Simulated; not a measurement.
# Bands by layer and vacuum level of monolayer T-CdI2, part 2 of 3

Wanted: the bands by layer, the work function or ionisation potential, and valence spectra of monolayer T-CdI2.

DFT, PBEsol, plane-wave PAW, default files, scalar-relativistic (the session's first sound run).

So far, gap on the k-mesh (eV): step 2 (relaxation) 2.51.

## (3) Layer-resolved bands, DOS and potential

The main run: bands along the zone's path, the projected DOS and the planar potential.

File input.yaml:

```yaml
crystal:
  lattice:
    - [4.2440000002, 0.0, 0.0]
    - [-2.1220000001, 3.6754118138, 0.0]
    - [0.0, 0.0, 18.4185256]
  atoms:
    - { symbol: I, position: [0.3333333333, 0.6666666667, 0.5913984193] }
    - { symbol: Cd, position: [0.0, 0.0, 0.5] }
    - { symbol: I, position: [0.6666666667, 0.3333333333, 0.4086015807] }
kpoints:
  mp_grid: { grid: [6, 6, 1] }
scf:
  occupations: { method: fermi_dirac, width: 0.02 }
  n_extra_bands: 8
hamiltonian:
  xc: pbesol
  pseudopotentials: { kind: paw }
output:
  forces: true
  write_potential: true
  volumetric_format: []
  efg: { contact_densities: true }
  dos:
    projected: true
    de: 0.05
    e_range: [-30, 12]
    method: { smearing: { sigma: 0.12, scheme: gaussian } }
  eigenstates:
    kpoints:
      - [0.33333333, 0.33333333, 0.0]
      - [0.31666667, 0.31666667, 0.0]
      - [0.3, 0.3, 0.0]
      - [0.28333333, 0.28333333, 0.0]
      - [0.26666667, 0.26666667, 0.0]
      - [0.25, 0.25, 0.0]
      # [... 40 more points ...]
      - [0.36666667, 0.26666667, 0.0]
      - [0.35, 0.3, 0.0]
    e_range: [-8.0, 6.0]
    unfold:
      supercell_matrix: [[1, 0, 0], [0, 1, 0], [0, 0, 1]]
      layers:
        axis: 3
        edges: [0.191429, 0.431451, 0.467424, 0.532576, 0.568549, 0.808571]
```

On the command line:

```
$ dft run input.yaml --threads 4 --pin off --max-ram 10240MiB --backend cpu --events-out ev --progress --plain --runs-dir out
```

Numbers of over 12 decimals in the logs are rounded to 6 here.

Log:

```text
[...]
Cd, I: output.efg is read without spin–orbit coupling, which moves field gradients at and beside such atoms by some per cent and up to a factor of two; PAW files take it under magnetization.noncollinear and magnetization.spin_orbit
[...]
Crystal: 3 atoms, lattice volume = 287.300 Å³
Basis set: ecut = 420 eV, 5563 PW (Γ), exchange–correlation on 60×60×250 points (8 copies of the dense FFT grid, shifted against one another)
Bands: 35, of which v1, the nominal top of the filled ones, is band 27 counted from 1 (26 counted from 0)
Symmetry: 12 space group operations
[...]
k-points: 7 of 36
[...]
SCF iter   1: F=—  HF=-23050.297585 eV  |F-HF|=—  |Δ(HF+E_count)|=         —  Δρ=2.14e-3  dr2=1.79e-2  ethr=1.77e-3  ⟨swp⟩=12.3  Hψ=1392  notcnv=0
[...]
SCF iter   8: F=-23050.293467 eV  HF=-23050.293467 eV  |F-HF|=2.47e-9  |Δ(HF+E_count)|=   1.13e-8  Δρ=4.65e-7  dr2=2.72e-9  ethr=6.43e-12  ⟨swp⟩=10.1  Hψ=1438  notcnv=0
SCF 1 converged in 8 iterations: F = -23050.293467 eV  dr2 = 2.72e-9
[...]
NSCF: frozen V_eff on 48 k-points
SCF converged after 8 iterations
an eigenvalue changed by more than its tolerance at an iteration that met the thresholds in force, so the SCF went on 2 times, its first undamped step at iteration 7: the last check found none over its tolerance
Free energy (F): -23050.293467 eV
[...]
Internal energy: -23050.293467 eV  (E = F + TS)
E sigma→0 (E₀):  -23050.293467 eV
Fermi energy:    -0.465770 eV
[...]
--- Forces (eV/Å), atoms counted from 1 ---
  atom   1  I      0.00000000     0.00000000     0.04289564
  atom   2  Cd    -0.00000000     0.00000000     0.00000000
  atom   3  I      0.00000000    -0.00000000    -0.04289564
  max |Σ_I F_I| component: 1.05e-30 eV/Å
--- PAW observables at the nuclei: V_zz in 10²¹ V/m², potentials from the cell's mean, atoms counted from 1 ---
  atom   1  I  V_zz =    -8.095755   η = 0.0000   by run symmetry: allowed
            electrostatic potential = -8879.244570 V   contact ρ = 1601686.996491 e/Å³
  atom   2  Cd V_zz =    +0.262729   η = 0.0000   by run symmetry: allowed
            electrostatic potential = -7694.974423 V   contact ρ = 1034362.587136 e/Å³
  atom   3  I  V_zz =    -8.095755   η = 0.0000   by run symmetry: allowed
            electrostatic potential = -8879.244570 V   contact ρ = 1601686.996491 e/Å³
--- Band table (eV; the first three rows and the last of 7) ---
  k-point 0: bands = [... 23 lower, -2.0367, -2.0367, -1.7269, -1.7269, 1.2006, 2.6732, 4.2764, 4.3460, ... 4 higher]
  k-point 1: bands = [... 23 lower, -2.4470, -2.3901, -2.3847, -1.7315, 1.7102, 3.3435, 4.0706, 4.5007, ... 4 higher]
  k-point 2: bands = [... 23 lower, -3.1928, -2.9115, -2.1996, -1.8444, 1.1935, 3.4521, 4.4940, 5.2488, ... 4 higher]
  k-point 6: bands = [... 23 lower, -4.1169, -3.7840, -2.2865, -2.2865, 1.4965, 4.4974, 4.4974, 5.9743, ... 4 higher]
```

The job ended after 6.2 s (4 threads of Intel Xeon Platinum 8488C (Sapphire Rapids), shared host; peak memory 0.76 GiB).

Reading the cycles: dr2 is the Hartree energy of the density residual (eV), the measure of convergence; HF is the Harris–Foulkes estimate of the energy, which meets the free energy F at convergence.

Numbers from this step:

- free energy: -23050.2935 eV
- zero of energy: valence-band maximum
- share of occupied states in no projected shell: 0.0096 of the occupied states in the window
- upper vacuum level less the lowest empty level (Kohn–Sham affinity): 3.839 eV

A(k,E), total over k along the path and E. Zero: valence-band maximum.

Ten even steps from '0' (0.0 eV⁻¹) to '9' (5.7 eV⁻¹), each cell a mean:
```
443334433369997444322233313444
000011244321012210110000121000
000000000220002222111222100000
000000000002220000000000000000
000000111000000010000000000000
222222101222122212220000001222
000000000000100000001222220000
000000000000000000000000000000
000000000000000000000000000000
000000000000000000000000000000
000000000123332111110000000000
433233455567777533344444544334
122234324653234565421100001111
002221243000000022234455543200
543334200000000001210000002345
232210000000000000012221122232
000001222222222222210001100000
222221000000000000012222222222
000000000000000000000000000000
000000000000000000000000000000
000000000000000000000000000000
000000000000000000000000000000
```
Columns: k along the path (Å⁻¹) from 0 to 2.34; rows upwards: E (eV) from -6.44 to 6.35.

A(k,E), top over k along the path and E. Zero: valence-band maximum.

Ten even steps from '0' (0.00 eV⁻¹) to '9' (1.53 eV⁻¹), each cell a mean:
```
443334433358886454333334413444
000011245321002210111000121000
000000000220002222212222100000
000000000002220000000000000000
000000111000000000000000000000
222221100121112211210000001222
000000000000000000001222210000
000000000000000000000000000000
000000000000000000000000000000
000000000000000000000000000000
000000000124443222111000000000
443334667789999744455666665444
123345435863335677531100001221
013321353000000032245555553210
653344300000000001210000002356
333210000000000000012221222333
000001222222222222210011100000
222210000000000000011222222221
000000000000000000000000000000
000000000000000000000000000000
000000000000000000000000000000
000000000000000000000000000000
```
Columns: k along the path (Å⁻¹) from 0 to 2.34; rows upwards: E (eV) from -6.44 to 6.35.

A(k,E), middle over k along the path and E. Zero: valence-band maximum.

Ten even steps from '0' (0.00 eV⁻¹) to '9' (1.07 eV⁻¹), each cell a mean:
```
876555432249996222222233314788
000111244320002210010000121000
000000000110001222111111100000
000000000001110000000000000000
000000122100000010000000000000
333333211232223223331000002333
000000000000100000012333331000
000000000000000000000000000000
000000000000000000000000000000
000000000000000000000000000000
000000000001110000000000000000
222112222222223211222233322222
111112112321112332211000000111
001111232000000011112333432100
333333200000000000210000001233
222110000000000000012111111222
000012333333333333320001000000
333321000000000000012333333333
000000000000000000000000000000
000000000000000000000000000000
000000000000000000000000000000
000000000000000000000000000000
```
Columns: k along the path (Å⁻¹) from 0 to 2.34; rows upwards: E (eV) from -6.44 to 6.35.

Peaks of A(k,E) at the labelled points: for each region the eleven nearest the zero at most, each over 6 % of that point's highest, and the highest may be left out; weight and spread sum the levels within three half widths or 0.3 eV, so near peaks share levels. Peaks of the spectral function, the first 40 of 67 rows:

```tsv
point	weight on	E (eV)	A (1/eV)	weight near the peak	rms spread of levels (eV)
K	total	-3.78	4.009	1	0
K	total	-2.4	8.098	2	0
K	total	-2.06	4.449	1	0
K	total	-0.56	7.989	2	0
K	total	3.22	3.988	1	0
K	total	6.22	7.95	2	0
K	top	-3.78	0.882	0.219	0
K	top	-2.4	2.303	0.565	0
K	top	-2.06	1.577	0.363	0
K	top	-0.56	2.563	0.642	0
K	top	3.22	1.072	0.269	0
K	top	6.22	1.961	0.493	0
K	middle	-3.78	0.997	0.25	0
K	middle	-2.4	1.544	0.389	0
K	middle	-2.08	0.228	0.034	0
K	middle	-0.56	1.065	0.266	0
K	middle	3.22	1.096	0.275	0
K	middle	6.22	2.583	0.65	0
Γ	total	-3.32	3.966	1	0
Γ	total	-0.8	4.264	1	0
Γ	total	-0.3	8.452	4	0.155
Γ	total	0	8.499	2	0
Γ	total	2.92	3.99	1	0
Γ	total	4.4	4.034	1	0
Γ	total	6.06	7.997	4	0.099
Γ	total	6.22	9.268	4	0.099
Γ	top	-3.32	0.949	0.239	0
Γ	top	-0.8	1.296	0.3	0
Γ	top	-0.3	3	1.422	0.155
Γ	top	0	3.016	0.71	0
Γ	top	2.92	0.911	0.228	0
Γ	top	4.4	1.099	0.273	0
Γ	top	6.06	2.215	0.92	0.094
Γ	top	6.22	1.763	0.92	0.094
Γ	middle	-3.32	1.136	0.287	0
Γ	middle	-0.8	0.476	0.115	0
Γ	middle	-0.3	0.493	0.289	0.151
Γ	middle	0	0.742	0.178	0
Γ	middle	2.92	0.87	0.219	0
Γ	middle	4.4	0.521	0.129	0
```

The DOS has structure finer than the step of the table below, so its rows give means over 0.5 eV, whole bins alone (the curve runs from -13.8 to 7.39 eV). Peaks (eV: height): total -11.41: 12.3, -7.31: 30.0, -0.61: 8.87, 6.99: 9.44; I 5p -2.71: 2.68, -1.91: 4.25, -1.51: 5.27, -0.61: 8.53; Cd 4d -7.31: 29.3; I 5s -11.41: 11.7; Cd 5s -3.81: 1.38, 2.49: 0.397, 2.99: 1.75, 3.49: 1.32.

* holds the states left over by the projection beside any projected weight of its own. Table of DOS by E, zero at the valence-band maximum; means over each step; values in states/eV/cell:

```tsv
E (eV)	total	I 5p	Cd 4d	I 5s	Cd 5s	Cd 5p*
-13.0	0	0	0	0	0	0
-12.5	0.00234	1.5e-5	0	0.00193	4.0e-4	0
-12.0	0.972	0.00972	0.00171	0.835	0.125	7.7e-4
-11.5	6.48	0.0340	0.178	6.13	0.126	0.0113
-11.0	0.542	0.00184	0.0193	0.518	0.00165	9.8e-4
-10.5	0	0	0	0	0	0
-10.0	0	0	0	0	0	0
-9.5	0	0	0	0	0	0
-9.0	0	0	0	0	0	0
-8.5	0	0	0	0	0	0
-8.0	0.00930	2.9e-4	0.00898	1.6e-5	0	1.1e-5
-7.5	13.1	0.257	12.7	0.0790	0.00652	0.0109
-7.0	6.90	0.0964	6.69	0.109	0.00462	0.00426
-6.5	2.2e-4	0	2.0e-4	0	0	0
-6.0	0	0	0	0	0	0
-5.5	0	0	0	0	0	0
-5.0	0	0	0	0	0	0
-4.5	8.6e-5	5.2e-5	0	0	3.0e-5	0
-4.0	1.26	0.743	0.0192	0.0234	0.468	0.00723
-3.5	2.50	1.49	0.0276	0.140	0.824	0.0182
-3.0	0.917	0.798	0.00577	0.0232	0.0654	0.0254
-2.5	2.05	1.95	0.0216	0.00923	1.4e-4	0.0741
-2.0	2.50	2.36	0.0242	0.00508	0.0136	0.0988
-1.5	3.68	3.51	0.0229	0.00801	0.0138	0.127
-1.0	2.21	2.12	0.0197	0.00329	0.00566	0.0614
-0.5	6.61	6.38	0.152	0.00485	0.0105	0.0653
0.0	2.26	2.19	0.0605	1.1e-4	2.5e-4	0.00795
0.5	0.00928	0.00899	2.5e-4	0	0	2.8e-5
1.0	0	0	0	0	0	0
1.5	0	0	0	0	0	0
2.0	0.00254	8.9e-4	0	2.3e-5	0.00139	2.3e-4
2.5	0.373	0.130	6.6e-4	0.00408	0.202	0.0358
3.0	2.19	0.823	0.00200	0.0297	1.12	0.222
3.5	1.43	0.545	8.9e-4	0.0480	0.718	0.118
4.0	0.0124	0.00114	0	1.3e-4	0.00145	0.00970
4.5	0.102	3.2e-4	0	2.7e-4	1.1e-5	0.102
5.0	1.44	0.0354	7.6e-5	0.00476	0.0374	1.36
5.5	0.973	0.0299	1.1e-4	0.00173	0.0182	0.923
6.0	4.64	0.116	6.2e-4	0.00455	0.0465	4.47
6.5	4.33	0.0868	6.2e-4	0.00168	0.00925	4.23
7.0	5.99	0.105	8.9e-4	0.00142	0.0207	5.87
```

This run's widths, added to any smearing of the DOS itself: Gaussian 0.35 eV, Lorentzian 0.05 eV plus 0.03 an eV of depth. Table of intensity by binding energy, zero at the valence-band maximum; values in % of the maximum within 13 eV:

```tsv
binding energy (eV)	21.2 eV	40.8 eV	60 eV	1486.7 eV	5414.7 eV
-1	0.670	0.0769	0.0676	0.152	0.399
0	38.3	1.88	1.29	6.11	19.9
1	37.9	1.59	1.00	5.83	19.7
2	39.7	1.68	1.07	6.16	20.7
3	15.8	0.802	0.570	2.77	9.33
4	11.9	0.873	0.720	2.69	9.00
5	1.13	0.669	0.663	0.755	1.06
6	2.29	2.11	2.10	2.16	2.34
7	51.0	51.1	51.1	51.2	51.5
8	9.56	9.45	9.45	9.51	9.75
9	1.29	1.25	1.25	1.37	1.85
10	0.516	0.519	0.537	0.853	2.21
11	-	0.799	1.02	4.71	20.7
12	-	0.519	0.725	4.19	19.1
13	-	0.143	0.162	0.476	1.83
```

Maxima picked by a test of local sharpness, so broad peaks and shoulders can be missing; peaks within 0.45 eV of a curve's cut are left out. Valence peaks, by row:

```tsv
photon energy (eV)	binding energy (eV)	height (% of the maximum within 13 eV)	main shell	its share (%)
21.2	7.289	99.89	Cd 4d	96.37
21.2	3.639	23.48	I 5p	97.71
21.2	2.589	31.76	I 5p	98.77
21.2	1.489	57.26	I 5p	99.23
21.2	0.5389	100	I 5p	98.74
40.8	7.289	100	Cd 4d	99.86
40.8	0.5389	4.628	I 5p	73.64
60	7.289	100	Cd 4d	99.89
1487	11.44	12.57	I 5s	90.26
1487	7.289	100	Cd 4d	99.06
1487	3.639	5.054	I 5p	66.47
1487	2.589	4.999	I 5p	91.87
1487	1.489	8.71	I 5p	95.5
1487	0.5389	15.73	I 5p	91.93
5415	11.44	57.11	I 5s	97.05
5415	7.289	100	Cd 4d	96.17
5415	3.639	18.05	I 5p	64.94
5415	2.589	16.75	I 5p	95.68
5415	1.489	29.71	I 5p	97.68
5415	0.5389	51.87	I 5p	97.24
```

From the valence-band maximum. Planar mean, electrostatic potential against z:

```tsv
z (Å)	planar mean, electrostatic potential (eV)
0	6.35
1	6.35
2	6.35
3	6.35
4	6.34
5	6.32
6	5.78
7	0.266
8	-1.11
9	-2.25
10	-1.29
11	0.178
12	4.33
13	6.25
14	6.34
15	6.35
16	6.35
17	6.35
18	6.35
```

Recipe: projected DOS times atomic cross section and asymmetry factor (linear light, 54.7° from the polarisation), occupied states only, Fermi edge at 300 K, a Lorentzian width of 0.05 eV growing by 0.03 eV per eV of binding energy, and a resolution of 0.35 eV. Each atom is damped by exp[−depth/(λ cos θ)], θ = 60° from the normal, λ from the universal curve. Curves are cut 10 eV under the photon energy, above any shell that the free atom's threshold puts out of reach, or at the lower edge of the window: 10.4 eV at 21.2 eV, 13.8 eV at 40.8 eV, 13.8 eV at 60 eV, 13.8 eV at 1486.7 eV and 13.8 eV at 5414.7 eV. A star in tables and legends marks shells that hold the states left over by the projection (1.0 % of the filled ones), a stand-in for orbitals that the files don't project on. Matrix elements of the solid and inelastic losses aren't modelled, nor non-dipole terms, which matter above 3 keV.

Share of each shell in the spectrum's area (%), by photon energy:

```tsv
shell	21.2 eV	40.8 eV	60 eV	1486.7 eV	5414.7 eV
I 5s	0.0	0.7	1.4	10.0	25.1
I 5p	69.8	7.1	4.0	22.0	39.4
Cd 5s	0.0	0.1	0.1	0.8	2.0
Cd 4d	30.1	92.2	94.5	67.1	33.4
```

Regions along c: top from 10.5 to 14.9 Å, middle from 8.6 to 9.8 Å.

States with weight above 0.08 nearest the zero at K of the zone, within the window kept, -3.9 to 6.4 eV (levels that the program groups as degenerate share a row):

```tsv
E (eV)	weight, total	weight, top	weight, middle
-3.78	1.00	0.22	0.25
-2.39	2.00	0.56	0.39
-2.06	1.00	0.36	0.03
-0.56	2.00	0.64	0.27
3.22	1.00	0.27	0.28
6.22	2.00	0.49	0.65
```

States with weight above 0.08 nearest the zero at Γ of the zone, within the window kept, -3.9 to 6.4 eV (levels that the program groups as degenerate share a row):

```tsv
E (eV)	weight, total	weight, top	weight, middle
-3.31	1.00	0.24	0.29
-0.80	1.00	0.30	0.12
-0.31	2.00	0.71	0.11
0.00	2.00	0.71	0.18
2.93	1.00	0.23	0.22
4.40	1.00	0.27	0.13
6.00	1.00	0.23	0.03
6.07	1.00	0.35	0.03
6.23	2.00	0.34	0.69
```

States with weight above 0.08 nearest the zero at M of the zone, within the window kept, -3.9 to 6.4 eV (levels that the program groups as degenerate share a row):

```tsv
E (eV)	weight, total	weight, top	weight, middle
-3.90	1.00	0.23	0.25
-2.95	1.00	0.31	0.14
-1.52	1.00	0.30	0.17
-1.41	1.00	0.31	0.12
-0.42	1.00	0.29	0.16
-0.18	1.00	0.38	0.06
2.51	1.00	0.24	0.28
5.08	1.00	0.28	0.15
6.30	1.00	0.30	0.19
```

The largest force component on a free atom is 0.043 eV/Å, a little over the usual target of 0.03 eV/Å.

## (4) With spin–orbit coupling

This step: DFT, PBEsol, plane-wave PAW, default files, with spin-orbit coupling.

Spin–orbit coupling splits and shifts levels of heavy atoms, so the bands are solved again with spinors.

File input.yaml:

```yaml
crystal:
  lattice:
    - [4.2440000002, 0.0, 0.0]
    - [-2.1220000001, 3.6754118138, 0.0]
    - [0.0, 0.0, 18.4185256]
  atoms:
    - { symbol: I, position: [0.3333333333, 0.6666666667, 0.5913984193] }
    - { symbol: Cd, position: [0.0, 0.0, 0.5] }
    - { symbol: I, position: [0.6666666667, 0.3333333333, 0.4086015807] }
kpoints:
  mp_grid: { grid: [6, 6, 1] }
  band_path:
    path:
      - [0.3333333333333, 0.3333333333333, 0.0]
      - [0.0, 0.0, 0.0]
      - [0.5, 0.0, 0.0]
      - [0.3333333333333, 0.3333333333333, 0.0]
    npoints: 20
scf:
  occupations: { method: fermi_dirac, width: 0.02 }
  n_extra_bands: 16
hamiltonian:
  xc: pbesol
  pseudopotentials: { kind: paw_fr }
output:
  forces: true
  write_potential: true
  volumetric_format: []
  fatbands: true
magnetization:
  noncollinear: true
  spin_orbit: true
```

Log:

```text
[...]
non-collinear run that drives no moment, with spin-orbit: no starting moment large enough to seed its density (crystal.atoms[].spin), no starting occupations that ask for one, no magnetisation constraint and no magnetic field, so the semilocal B_xc is pinned to zero
Crystal: 3 atoms, lattice volume = 287.300 Å³
Basis set: ecut = 420 eV, 5563 PW (Γ), exchange–correlation on 60×60×250 points (8 copies of the dense FFT grid, shifted against one another)
Bands: 70, of which v1, the nominal top of the filled ones, is band 54 counted from 1 (53 counted from 0)
Symmetry: 12 space group operations + 12 with time reversal
[...]
k-points: 7 of 36
Projection manifold: j_resolved (fully-relativistic pseudo-atomic orbitals)
[...]
SCF iter   1: F=—  HF=-23059.217630 eV  |F-HF|=—  |Δ(HF+E_count)|=         —  Δρ=1.19e-2  dr2=1.01e0  dr2_m=0.00e0 (ungated)  ethr=1.97e-3  |M|=0.00e0 ∫|m|=0.00e0 μB  |m|>n=0.0e0 m-floor=0.0e0 τ_xc=0.0e0  β_m=0.30  ⟨swp⟩=3.7  Hψ=1847  notcnv=0
[...]
spin=Noncollinear: Resta preconditioning applied to the charge; magnetization (m_x, m_y, m_z) channels mix plain (no charge-response kernel on spin).
SCF iter   2: F=—  HF=-23058.965620 eV  |F-HF|=—  |Δ(HF+E_count)|=   2.52e-1  Δρ=7.16e-3  dr2=2.52e-1  dr2_m=0.00e0 (ungated)  ethr=1.86e-3  |M|=0.00e0 ∫|m|=0.00e0 μB  |m|>n=0.0e0 m-floor=0.0e0 τ_xc=0.0e0  β_m=0.44  ⟨swp⟩=3.1  Hψ=362  notcnv=0
[...]
SCF iter   8: F=-23058.889862 eV  HF=-23058.889862 eV  |F-HF|=6.70e-9  |Δ(HF+E_count)|=   1.12e-7  Δρ=1.29e-6  dr2=4.33e-9  dr2_m=0.00e0 (ungated)  ethr=1.85e-10  |M|=0.00e0 ∫|m|=0.00e0 μB  |m|>n=0.0e0 m-floor=0.0e0 τ_xc=0.0e0  ⟨swp⟩=18.7  Hψ=1962  notcnv=0
SCF 1 converged in 8 iterations: F = -23058.889862 eV  dr2 = 4.33e-9
[...]
SCF converged after 8 iterations
Magnetization: |M| = 0.0000 μB,  M = (+0.0000, +0.0000, +0.0000) μB
Absolute magnetization: 0.0000 μB (∫|m|)
  site 0: m = (+0.0000, +0.0000, +0.0000) μB, |m| = 0.0000 μB  (R = 1.23 Å)
  site 1: m = (+0.0000, +0.0000, +0.0000) μB, |m| = 0.0000 μB  (R = 1.23 Å)
  site 2: m = (+0.0000, +0.0000, +0.0000) μB, |m| = 0.0000 μB  (R = 1.23 Å)
Free energy (F): -23058.889862 eV
[...]
Internal energy: -23058.889862 eV  (E = F + TS)
E sigma→0 (E₀):  -23058.889862 eV
Fermi energy:    -0.294222 eV
[...]
--- Forces (eV/Å), atoms counted from 1 ---
  atom   1  I     -0.00000000     0.00000000     0.05675201
  atom   2  Cd     0.00000000     0.00000000     0.00000000
  atom   3  I      0.00000000    -0.00000000    -0.05675201
  max |Σ_I F_I| component: 0.00e0 eV/Å
--- Band table (eV; the first three rows and the last of 7) ---
  k-point 0: bands = [... 50 lower, -1.6661, -1.6661, -1.3741, -1.3741, 1.2303, 1.2303, 2.6743, 2.6743, ... 12 higher]
  k-point 1: bands = [... 50 lower, -2.0864, -2.0864, -1.6093, -1.6093, 1.7333, 1.7333, 3.3401, 3.3401, ... 12 higher]
  k-point 2: bands = [... 50 lower, -2.3437, -2.3437, -1.6614, -1.6614, 1.2172, 1.2172, 3.4538, 3.4538, ... 12 higher]
  k-point 6: bands = [... 50 lower, -2.3286, -2.3286, -2.1577, -2.1577, 1.5081, 1.5081, 4.4716, 4.4716, ... 12 higher]
```

It took 55 s on 4 threads; peak memory 1.9 GiB.

This step gave:

```yaml
free_energy: -23058.8899 eV
fermi_energy: -0.2942 eV
gap_on_the_k_mesh: 2.182 eV
gap_on_the_path: 2.182 eV
least_direct_gap_on_the_path: 2.486 eV
valence_top_on_path: 0 eV
ionisation_potential_upper_face: 5.988 eV
upper_vacuum_level_less_the_lowest_empty_level_kohn_sham_affinity: 3.807 eV
ionisation_potential_lower_face: 5.988 eV
```

(Continued in part 3 of 3.)

[Logs are printed without paths, hosts, clocks, repeated set-up lines and the standing remarks that a program may print on its own settings, such as how far it seeks lower states.]

[Hosts, paths, dates, database ids (printed as entryN), source tags and the programs' standing remarks are cut or masked in the printed files.]

[Maps of the electrostatic potential energy from the program leave out the sawtooth potential of an applied field or a dipole correction, so their vacuum need not be flat; work functions include it.]
